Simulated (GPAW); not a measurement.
# Al4C3 (R-3m): the Al K absorption edge, part 3 of 4

How do site, polarisation and core hole shape the Al K edge of Al4C3 (R-3m)?

GPAW 26.7.0; X-ray absorption from dipole matrix elements to empty bands, plane-wave PAW LDA.

So far. Step 4 (Spectrum without a core hole, Al atom 3): Main maxima below 24 eV (height): 7.4 eV (1.32), 11.2 eV (1.37) and 19.5 eV (1.69). 

The database entry behind the starting cell is an old determination (1934), so it need not match the best structure at ambient conditions.

**6. Spectrum with FCH, Al atom 1**

The holes are 6.7 Å apart. In GPAW the data set carries the hole's charge, so charge=0 means a charged cell and charge=-1 a neutral one. The excited electron is left out and a uniform background balances the charge. After the field has converged, empty bands are computed with the density fixed and the dipole matrix elements are summed.

File xas.py:

```python
import numpy as np
from ase import Atoms
from ase.parallel import parprint, paropen
from gpaw import GPAW, PW, FermiDirac, Mixer, MixerDif, setup_paths
from gpaw.test import gen
setup_paths.insert(0, '.')
gen('Al', name='fch1s', xcname='LDA', corehole=(1, 0, 1), write_xml=True)
from gpaw.mpi import world
world.barrier()

atoms = Atoms('Al16C12',
    cell=[[6.658, 0, 0],
     [3.329, -5.76599714, 0],
     [-3.329, 1.92199905, -8.32666667]],
    scaled_positions=[[0.293, 0.293, 0.879],
     [0.293, 0.793, 0.879],
     [0.793, 0.293, 0.879],
     [0.793, 0.793, 0.879],
     [0.707, 0.707, 0.121],
     [0.707, 0.207, 0.121],
     [0.207, 0.707, 0.121],
     [0.207, 0.207, 0.121],
     [0.128, 0.128, 0.384],
     [0.128, 0.628, 0.384],
     [0.628, 0.128, 0.384],
     [0.628, 0.628, 0.384],
     [0.872, 0.872, 0.616],
     [0.872, 0.372, 0.616],
     [0.372, 0.872, 0.616],
     [0.372, 0.372, 0.616],
     [0, 0, 0],
     [0, 0.5, 0],
     [0.5, 0, 0],
     [0.5, 0.5, 0],
     [0.217, 0.217, 0.651],
     [0.217, 0.717, 0.651],
     [0.717, 0.217, 0.651],
     [0.717, 0.717, 0.651],
     [0.783, 0.783, 0.349],
     [0.783, 0.283, 0.349],
     [0.283, 0.783, 0.349],
     [0.283, 0.283, 0.349]],
    pbc=True)
atoms.calc = calc = GPAW(legacy_gpaw=True, mode=PW(430), xc='LDA', setups={0: 'fch1s'},
    kpts={'size': (3, 3, 3), 'gamma': True}, occupations=FermiDirac(0.02),
    charge=0, mixer=Mixer(0.1, 5, 50), maxiter=150,
    convergence={'density': 0.0001}, txt='scf.txt')
energy = atoms.get_potential_energy() + calc.get_reference_energy()
ef = calc.get_fermi_level()
out = dict(energy=energy, fermi=ef, forces=atoms.get_forces().tolist())
parprint(f'all-electron energy {energy:.4f} eV, Fermi level {ef:.4f} eV')
ev = np.array([[calc.get_eigenvalues(k, s) for k in range(len(calc.get_ibz_k_points()))] for s in range(calc.get_number_of_spins())])
out['homo'], out['lumo'], out['counts'] = ev[ev < ef].max(), ev[ev > ef].min(), sorted(set((ev < ef).sum((0, 2)).tolist()))
out['filled'] = (ev[:, 0] < ef).sum(1).tolist()

from ase.units import Ha
from gpaw.xas import dipole_matrix_elements
nb = int(calc.get_number_of_electrons() / 2) + 192
top, nb = nb, nb + 8 + nb // 12
nscf = calc.fixed_density(kpts={'size': (3, 3, 3), 'gamma': True}, nbands=nb,
    convergence={'bands': top, 'eigenstates': 1e-5}, maxiter=60, txt='nscf.txt')
cell = atoms.cell.array
ops = [cell.T @ U.T @ np.linalg.inv(cell.T) for U in nscf.wfs.kd.symmetry.op_scc]
filled = [48]  # bands filled in the ground state, by spin
E = np.arange(-6, 34, 0.1)
fwhm = np.interp(E, [4, 25], [0.9, 3.5])
Y, X, zero, highest = 0, 0, 1e9, 1e9
for spin in range(nscf.get_number_of_spins()):
    wfs = nscf.wfs
    A = dipole_matrix_elements(wfs.setups[0])
    eps = np.zeros((wfs.kd.nibzkpts, nb))
    d = np.zeros((3, A.shape[1], wfs.kd.nibzkpts, nb), complex)
    for kpt in wfs.kpt_u:
        if kpt.s == spin and 0 in kpt.P_ani:
            eps[kpt.k] = kpt.eps_n * Ha
            d[:, :, kpt.k] = (kpt.weight * wfs.nspins / 2) ** 0.5 * np.inner(A, kpt.P_ani[0])
    world.sum(eps)
    world.sum(d)
    T = np.einsum('amkn,bmkn->abkn', d, d.conj()).real
    T = sum(np.einsum('ai,ijkn,bj->abkn', R, T, R) for R in ops) / len(ops)
    empty = np.ones_like(eps, bool) & (np.arange(nb) >= filled[spin])
    zero, highest = min(zero, eps[empty].min()), min(highest, eps[:, top - 1].min())
    lines = [(eps, T, empty)] if spin == 0 else lines + [(eps, T, empty)]
for eps, T, empty in lines:
    f = np.einsum('aakn->akn', T).reshape(3, -1)
    x = eps.ravel() - zero
    w = np.interp(x, E, fwhm) / 2.35482
    g = np.exp(-0.5 * ((E[:, None] - x) / w) ** 2) / (w * (2 * np.pi) ** 0.5)
    Y = Y + (f * empty.ravel()) @ g.T
    X = X + (f * ~empty.ravel()) @ g.T
out.update(E=E.round(2).tolist(), xas=Y.tolist(), xes=X.tolist(), zero=zero, valid=highest - zero, nk=len(eps), nb=nb)
for i in range(0, len(E), 10):
    parprint(f'{E[i]:7.2f}', *(f'{v:10.3e}' for v in Y[:, i]))
import json
with paropen('out.json', 'w') as f:
    json.dump(out, f)
```

Started as:

```sh
$ OMP_NUM_THREADS=1 mpirun -n 4 gpaw python xas.py
```

Numbers of over 12 decimals in the logs are rounded to 6 here.

Output:

```text
Input parameters:
  convergence: {density: 0.0001}
  kpts: {gamma: True,
         size: (3, 3, 3)}
  maxiter: 150
  mixer: {backend: pulay,
          beta: 0.1,
          method: separate,
          nmaxold: 5,
          weight: 50}
  mode: {ecut: 430.0,
         name: pw}
  occupations: {fixmagmom: False,
                name: fermi-dirac,
                width: 0.02}
  setups: {0: fch1s}

Initialize ...

[... PAW data sets ...]

Reference energy: -115907.332720  # eV

Spin-paired calculation

[... convergence settings ...]
Symmetries present (total): 2
  [... symmetry matrices ...]

27 k-points: 3 x 3 x 3 Monkhorst-Pack grid
10 k-points in the irreducible part of the Brillouin zone
       k-points in crystal coordinates                weights
   0:     0.00000000    0.00000000    0.00000000          1/27
   1:     0.00000000    0.00000000    0.33333333          2/27
   2:     0.00000000    0.33333333   -0.33333333          2/27
   3:     0.00000000    0.33333333    0.00000000          2/27
   4:     0.00000000    0.33333333    0.33333333          2/27
   5:     0.33333333   -0.33333333    0.00000000          4/27
   6:     0.33333333   -0.33333333    0.33333333          2/27
   7:     0.33333333    0.33333333   -0.33333333          4/27
   8:     0.33333333    0.33333333    0.00000000          4/27
   9:     0.33333333    0.33333333    0.33333333          4/27

Wave functions: Plane wave expansion
  Cutoff energy: 430.000 eV
  Number of coefficients (min, max): 6462, 6497
  Pulay-stress correction: 0.000000 eV/Ang^3 (de/decut=0.000000)
  Using FFTW library
  Wavefunction extrapolation:
    Improved wavefunction reuse through dual PAW basis

Occupation numbers: Fermi-Dirac:
  width: 0.0200  # eV

Eigensolver
   Davidson(niter=2)

Densities:
  Coarse grid: 45*45*45 grid
  Fine grid: 90*90*90 grid
  Total Charge: 1.000000

Density mixing:
  Method: separate
  Backend: pulay
  Linear mixing parameter: 0.1
  old densities: 5
  Width of damping distribution: 1.1
  Damping of long wavelength oscillations: 50

[... Hamiltonian set-up ...]
Number of atoms: 28
Number of atomic orbitals: 112
Number of bands in calculation: 62
Number of valence electrons: 96
Bands to converge: occupied

... initialized

Initializing position-dependent things.

Density initialized from atomic densities
Creating initial wave functions:
  62 bands from LCAO basis set

          C       C

            CAl     CAl
               Al      Al
          Al C    Al C

          C Al C  C Al C
             Al      Al
            C       C
          Al   Al Al   Al

            Al      Al

Atomic positions and initial magnetic moments

Positions:
   0 Al    -0.000000    0.000000   -7.319140    ( 0.0000,  0.0000,  0.0000)
   1 Al     1.664500   -2.882999   -7.319140    ( 0.0000,  0.0000,  0.0000)
   2 Al     3.329000    0.000000   -7.319140    ( 0.0000,  0.0000,  0.0000)
   3 Al     4.993500   -2.882999   -7.319140    ( 0.0000,  0.0000,  0.0000)
   4 Al     6.658000   -3.843998   -1.007527    ( 0.0000,  0.0000,  0.0000)
   5 Al     4.993500   -0.961000   -1.007527    ( 0.0000,  0.0000,  0.0000)
   6 Al     3.329000   -3.843998   -1.007527    ( 0.0000,  0.0000,  0.0000)
[...]
25 C      4.993500   -0.961000   -2.906007    ( 0.0000,  0.0000,  0.0000)
  26 C      3.329000   -3.843998   -2.906007    ( 0.0000,  0.0000,  0.0000)
  27 C      1.664500   -0.961000   -2.906007    ( 0.0000,  0.0000,  0.0000)

Unit cell:
           periodic     x           y           z      points  spacing
  1. axis:    yes    6.658000    0.000000    0.000000    45     0.1249
  2. axis:    yes    3.329000   -5.765997    0.000000    45     0.1249
  3. axis:    yes   -3.329000    1.921999   -8.326667    45     0.1850

  Lengths:   6.658000   6.658000   9.171134
  Angles:  111.283735 111.283735  60.000000

Effective grid spacing dv^(1/3) = 0.1519

iter:   1  -233.084933
iter:   2  -221.266107   -1.23  -0.52
iter:   3  -207.864234   -0.47  -0.62
iter:   4  -207.634485   -1.48  -1.07
iter:   5  -207.804451   -2.31  -1.29
iter:   6  -207.531312   -1.88  -1.41
iter:   7  -207.490272   -2.97  -2.04
iter:   8  -207.493576c  -3.61  -2.36
iter:   9  -207.483616c  -3.66  -2.38
iter:  10  -207.483161c  -5.03  -2.70
iter:  11  -207.482908c  -5.37  -2.88
iter:  12  -207.482782c  -5.52  -3.09
iter:  13  -207.482788c  -5.87  -3.17
iter:  14  -207.482768c  -6.31  -3.28
iter:  15  -207.482778c  -6.01  -3.37
iter:  16  -207.482776c  -7.10  -3.65
iter:  17  -207.482772c  -6.97  -3.76
iter:  18  -207.482771c  -7.62c -3.84
iter:  19  -207.482770c  -7.66c -3.99
iter:  20  -207.482770c  -7.87c -4.24c

Converged after 20 iterations.

Dipole moment: (-0.333606, 0.192608, -0.301643) |e|*Ang

Energy contributions relative to reference atoms: (reference = -115907.332720)

Kinetic:       +173.988043
Potential:     -146.855017
External:        +0.000000
XC:            -234.445618
Entropy (-ST):   -0.000000
Local:           -0.170178
SIC:             +0.000000
--------------------------
Free energy:   -207.482770
Extrapolated:  -207.482770

Showing only first 2 kpts
 Kpt  Band  Eigenvalues  Occupancy
  0    46      7.12825    2.00000
  0    47      7.12826    2.00000
  0    48      7.95884    0.00000
  0    49      8.33215    0.00000

  1    46      7.07725    2.00000
  1    47      7.07725    2.00000
  1    48      8.08456    0.00000
[...]
Fermi level: 7.56191

Gap: 0.831 eV
Transition (v -> c):
  (s=0, k=0, n=47, [0.00, 0.00, 0.00]) -> (s=0, k=0, n=48, [0.00, 0.00, 0.00])
No difference between direct/indirect transitions

Forces in eV/Ang:
  0 Al    0.00000    0.00000    0.17448
  1 Al   -0.32681   -0.18868   -0.18784
  2 Al    0.00000    0.37738   -0.18784
  3 Al    0.32681   -0.18868   -0.18784
  4 Al    0.00000   -0.00000   -0.00359
  5 Al    0.30151    0.17407    0.15097
  6 Al    0.00000   -0.34815    0.15097
[...]
25 C     0.09744    0.05625   -0.28007
 26 C     0.00000   -0.11253   -0.28007
 27 C    -0.09744    0.05625   -0.28007
Scalar-relativistic atomic LDA calculation for Al (Aluminium, Z=13)
Core hole in 1s state (1s occupation: 1.0)
450 radial gridpoints.
|------------------------------------------------|
|------------------------------------------------|
[... the atom generator's iteration count ...]

Energy contributions:
-------------------------
Kinetic:     +183.893595
XC:           -14.209497
Potential:   -353.628519
-------------------------
Total:       -183.944421

state      eigenvalue         ekin         rmax
-----------------------------------------------
1s^1.0 :   -60.362648    82.057235        0.077
2s^2.0 :    -5.188665    12.296859        0.473
2p^6.0 :    -3.893101    12.072890        0.390
3s^2.0 :    -0.683483     1.740987        1.779
3p^1.0 :    -0.437761     1.323330        2.009
-----------------------------------------------
(units: Bohr and Hartree)

Generating PAW setup
Kinetic energy of the core from tauc = 179.402319
Cutoffs:
rc(s)=2.050
rc(p)=2.050
rc(d)=2.050
rc(vbar)=1.845
rc(comp)=2.050
rc(nct)=2.050

Kinetic energy of the core states: 179.088292
Charge: 1.0
Core electrons: 9.0
Valence electrons: 3.0
Pseudo-core charge: 0.169630
Shape function alpha=2.380
Pseudo-electron charge 3.431685
state    eigenvalue         norm
--------------------------------
3s(2) :    -0.683483     1.126964
*s    :     0.316517
3p(1) :    -0.437761     1.008127
*p    :     0.562239
*d    :     0.000000
--------------------------------

Diagonalizing with gridspacing h=0.050

state   all-electron     PAW
-------------------------------
3s:      -0.683483    -0.683641
3p:      -0.437761    -0.437937
*d:                   -0.137096
*f:                   -0.021062
-------------------------------
<dir> UserWarning: Initial realspace grid (32,32,45) inconsistent with symmetries.
  warnings.warn(
<dir> UserWarning: Using symmetrized grid: (45,45,45).

  warnings.warn('Using symmetrized grid: ({},{},{}).\n'.format(*N_c))
<dir> UserWarning: Initial realspace grid (32,32,45) inconsistent with symmetries.
  warnings.warn(
<dir> UserWarning: Using symmetrized grid: (45,45,45).

  warnings.warn('Using symmetrized grid: ({},{},{}).\n'.format(*N_c))
<dir> UserWarning: Initial realspace grid (32,32,45) inconsistent with symmetries.
  warnings.warn(
<dir> UserWarning: Initial realspace grid (32,32,45) inconsistent with symmetries.
  warnings.warn(
<dir> UserWarning: Using symmetrized grid: (45,45,45).

  warnings.warn('Using symmetrized grid: ({},{},{}).\n'.format(*N_c))
<dir> UserWarning: Using symmetrized grid: (45,45,45).

  warnings.warn('Using symmetrized grid: ({},{},{}).\n'.format(*N_c))
all-electron energy -116114.8155 eV, Fermi level 7.5619 eV
[...]
31.00  4.894e-06  4.908e-06  3.462e-06
  32.00  4.822e-06  4.858e-06  3.831e-06
  33.00  4.396e-06  4.450e-06  3.829e-06
```

Run time: 4.3 min. Hardware: 4 MPI ranks of Arm Neoverse V2, shared host; peak memory 0.47 GiB; 17 min of CPU time.

The Al K spectrum, Al atom 1, full core hole (charged cell) (energy from the lowest empty level; intensity scaled to a mean of 1 over the first 20 eV; polarised curves are means over the symmetry-equivalent atoms):

| E (eV) | isotropic | ε ⊥ c | ε ∥ c |
| --- | --- | --- | --- |
| -2.00 | 0.00 | 0.00 | 0.00 |
| -1.25 | 0.00 | 0.00 | 0.00 |
| -0.50 | 0.03 | 0.02 | 0.06 |
| 0.25 | 0.39 | 0.40 | 0.38 |
| 1.00 | 0.93 | 1.13 | 0.52 |
| 1.75 | 1.11 | 1.43 | 0.47 |
| 2.50 | 1.30 | 1.59 | 0.71 |
| 3.25 | 1.13 | 1.37 | 0.65 |
| 4.00 | 1.44 | 1.79 | 0.74 |
| 4.75 | 1.79 | 2.18 | 1.01 |
| 5.50 | 1.44 | 1.42 | 1.48 |
| 6.25 | 1.09 | 0.78 | 1.71 |
| 7.00 | 1.29 | 1.06 | 1.75 |
| 7.75 | 1.22 | 1.18 | 1.30 |
| 8.50 | 1.09 | 1.11 | 1.05 |
| 9.25 | 1.07 | 1.14 | 0.94 |
| 10.00 | 1.03 | 1.15 | 0.79 |
| 10.75 | 0.89 | 0.96 | 0.75 |
| 11.50 | 0.73 | 0.72 | 0.73 |
| 12.25 | 0.67 | 0.63 | 0.75 |
| 13.00 | 0.73 | 0.65 | 0.90 |
| 13.75 | 0.83 | 0.70 | 1.09 |
| 14.50 | 0.92 | 0.74 | 1.26 |
| 15.25 | 0.98 | 0.75 | 1.43 |
| 16.00 | 0.97 | 0.71 | 1.49 |
| 16.75 | 0.90 | 0.67 | 1.34 |
| 17.50 | 0.81 | 0.66 | 1.11 |
| 18.25 | 0.73 | 0.64 | 0.91 |
| 19.00 | 0.66 | 0.61 | 0.78 |
| 19.75 | 0.61 | 0.57 | 0.68 |
| 20.50 | 0.58 | 0.55 | 0.62 |
| 21.25 | 0.57 | 0.55 | 0.60 |
| 22.00 | 0.58 | 0.57 | 0.60 |
| 22.75 | 0.60 | 0.60 | 0.59 |
| 23.50 | 0.60 | 0.62 | 0.57 |
| 24.25 | 0.59 | 0.62 | 0.54 |
| 25.00 | 0.57 | 0.61 | 0.51 |
| 25.75 | 0.55 | 0.59 | 0.48 |
| 26.50 | 0.53 | 0.57 | 0.44 |
| 27.25 | 0.50 | 0.56 | 0.40 |
| 28.00 | 0.49 | 0.56 | 0.36 |

Main maxima below 24 eV (height): 2.4 eV (1.30), 5.0 eV (1.85), 7.2 eV (1.30) and 15.5 eV (0.98). 

The hole costs E(hole) − E(ground) = 1556.75 eV, and the lowest empty level of the hole cell on the spectrum's mesh lies at 7.96 eV, which puts the zero at 1564.71 eV. One term is added: -13.88 eV, since the hole is spin-paired here and a spin-polarised one costs that much less in the free atom (computed apart). The photon energy is then 1550.83 eV. The tabulated edge of the element is 1559 eV. The functional and the charged cell's background leave an error in such absolute values: in the free atom LDA prices this hole 7.2 eV below PBE (computed apart), and PBE is itself good to a few eV.

**7. Spectrum with FCH, Al atom 3**

The holes are 6.7 Å apart. The excited electron is left out and a uniform background balances the charge. After the field has converged, empty bands are computed with the density fixed and the dipole matrix elements are summed.

Changes to xas.py since step 6:

```diff
@@ -43,3 +43,3 @@
     pbc=True)
-atoms.calc = calc = GPAW(legacy_gpaw=True, mode=PW(430), xc='LDA', setups={0: 'fch1s'},
+atoms.calc = calc = GPAW(legacy_gpaw=True, mode=PW(430), xc='LDA', setups={8: 'fch1s'},
     kpts={'size': (3, 3, 3), 'gamma': True}, occupations=FermiDirac(0.02),
@@ -69,3 +69,3 @@
     wfs = nscf.wfs
-    A = dipole_matrix_elements(wfs.setups[0])
+    A = dipole_matrix_elements(wfs.setups[8])
     eps = np.zeros((wfs.kd.nibzkpts, nb))
@@ -73,5 +73,5 @@
     for kpt in wfs.kpt_u:
-        if kpt.s == spin and 0 in kpt.P_ani:
+        if kpt.s == spin and 8 in kpt.P_ani:
             eps[kpt.k] = kpt.eps_n * Ha
-            d[:, :, kpt.k] = (kpt.weight * wfs.nspins / 2) ** 0.5 * np.inner(A, kpt.P_ani[0])
+            d[:, :, kpt.k] = (kpt.weight * wfs.nspins / 2) ** 0.5 * np.inner(A, kpt.P_ani[8])
     world.sum(eps)
```

Output:

```text
Input parameters:
  convergence: {density: 0.0001}
  kpts: {gamma: True,
         size: (3, 3, 3)}
  maxiter: 150
  mixer: {backend: pulay,
          beta: 0.1,
          method: separate,
          nmaxold: 5,
          weight: 50}
  mode: {ecut: 430.0,
         name: pw}
  occupations: {fixmagmom: False,
                name: fermi-dirac,
                width: 0.02}
  setups: {8: fch1s}

Initialize ...

[...]
warnings.warn('Using symmetrized grid: ({},{},{}).\n'.format(*N_c))
<dir> UserWarning: Initial realspace grid (32,32,45) inconsistent with symmetries.
  warnings.warn(
<dir> UserWarning: Using symmetrized grid: (45,45,45).

  warnings.warn('Using symmetrized grid: ({},{},{}).\n'.format(*N_c))
all-electron energy -116116.1073 eV, Fermi level 7.7831 eV
[...]
32.00  3.627e-06  3.681e-06  3.988e-06
  33.00  2.785e-06  2.865e-06  3.353e-06
[key lines of the parts left out:]
Converged after 18 iterations.
Dipole moment: (-1.355776, 0.782758, 0.045436) |e|*Ang
Free energy:   -208.774602
Fermi level: 7.78308
```

Wall time 4.2 min (4 MPI ranks); peak memory 0.47 GiB.

The Al K spectrum, Al atom 3, full core hole (charged cell) (energy from the lowest empty level; intensity scaled to a mean of 1 over the first 20 eV; polarised curves are means over the symmetry-equivalent atoms):

| E (eV) | isotropic | ε ⊥ c | ε ∥ c |
| --- | --- | --- | --- |
| -2.0 | 0.00 | 0.00 | 0.00 |
| -1.4 | 0.00 | 0.00 | 0.00 |
| -0.8 | 0.00 | 0.00 | 0.00 |
| -0.2 | 0.01 | 0.00 | 0.04 |
| 0.4 | 0.17 | 0.06 | 0.38 |
| 1.0 | 0.63 | 0.26 | 1.38 |
| 1.6 | 1.15 | 0.44 | 2.55 |
| 2.2 | 0.91 | 0.43 | 1.87 |
| 2.8 | 0.78 | 0.46 | 1.43 |
| 3.4 | 0.95 | 0.70 | 1.47 |
| 4.0 | 1.18 | 0.97 | 1.61 |
| 4.6 | 1.28 | 1.18 | 1.48 |
| 5.2 | 1.40 | 1.57 | 1.04 |
| 5.8 | 1.49 | 1.73 | 1.00 |
| 6.4 | 1.50 | 1.74 | 1.04 |
| 7.0 | 1.26 | 1.40 | 1.00 |
| 7.6 | 1.01 | 1.05 | 0.94 |
| 8.2 | 0.97 | 0.99 | 0.94 |
| 8.8 | 1.03 | 1.03 | 1.02 |
| 9.4 | 1.04 | 1.03 | 1.05 |
| 10.0 | 0.98 | 0.96 | 1.02 |
| 10.6 | 0.91 | 0.84 | 1.05 |
| 11.2 | 0.88 | 0.78 | 1.08 |
| 11.8 | 0.85 | 0.76 | 1.01 |
| 12.4 | 0.81 | 0.75 | 0.92 |
| 13.0 | 0.75 | 0.71 | 0.82 |
| 13.6 | 0.67 | 0.65 | 0.71 |
| 14.2 | 0.64 | 0.65 | 0.63 |
| 14.8 | 0.74 | 0.79 | 0.66 |
| 15.4 | 0.96 | 1.07 | 0.74 |
| 16.0 | 1.20 | 1.40 | 0.80 |
| 16.6 | 1.34 | 1.61 | 0.81 |
| 17.2 | 1.35 | 1.63 | 0.77 |
| 17.8 | 1.25 | 1.52 | 0.72 |
| 18.4 | 1.13 | 1.36 | 0.67 |
| 19.0 | 1.00 | 1.19 | 0.62 |
| 19.6 | 0.88 | 1.03 | 0.58 |
| 20.2 | 0.77 | 0.88 | 0.54 |
| 20.8 | 0.67 | 0.75 | 0.51 |
| 21.4 | 0.59 | 0.64 | 0.49 |
| 22.0 | 0.54 | 0.57 | 0.46 |
| 22.6 | 0.51 | 0.53 | 0.45 |
| 23.2 | 0.50 | 0.52 | 0.45 |
| 23.8 | 0.51 | 0.53 | 0.47 |
| 24.4 | 0.53 | 0.54 | 0.50 |
| 25.0 | 0.55 | 0.56 | 0.53 |
| 25.6 | 0.56 | 0.57 | 0.54 |
| 26.2 | 0.57 | 0.58 | 0.54 |
| 26.8 | 0.56 | 0.58 | 0.52 |
| 27.4 | 0.56 | 0.59 | 0.49 |

Main maxima below 24 eV (height): 1.7 eV (1.17), 6.2 eV (1.52), 9.2 eV (1.05) and 16.9 eV (1.36). 

The hole costs E(hole) − E(ground) = 1555.46 eV, and the lowest empty level of the hole cell on the spectrum's mesh lies at 8.58 eV, which puts the zero at 1564.03 eV. With the free-atom term of -13.88 eV for this edge, the photon energy is 1550.15 eV.

[end of part 3 of 4]

[Banner, clock and machine lines of the logs are left out without a mark of their own.]

[Logs are printed without paths, hosts, clocks, repeated set-up lines and the standing remarks that a program may print on its own settings, such as how far it seeks lower states.]

[Hosts, paths, dates, database ids (printed as entryN), source tags and the programs' standing remarks are cut or masked in the printed files.]

[Lists of maxima count a maximum above −3 eV only where it reaches 4 % of the highest in the window and stands out from its surroundings by 2 % of it (1.5 % where it reaches 55 %); shoulders and weaker maxima are passed over, and of the rest the first, up to two pre-edge ones and the few strongest are named.]
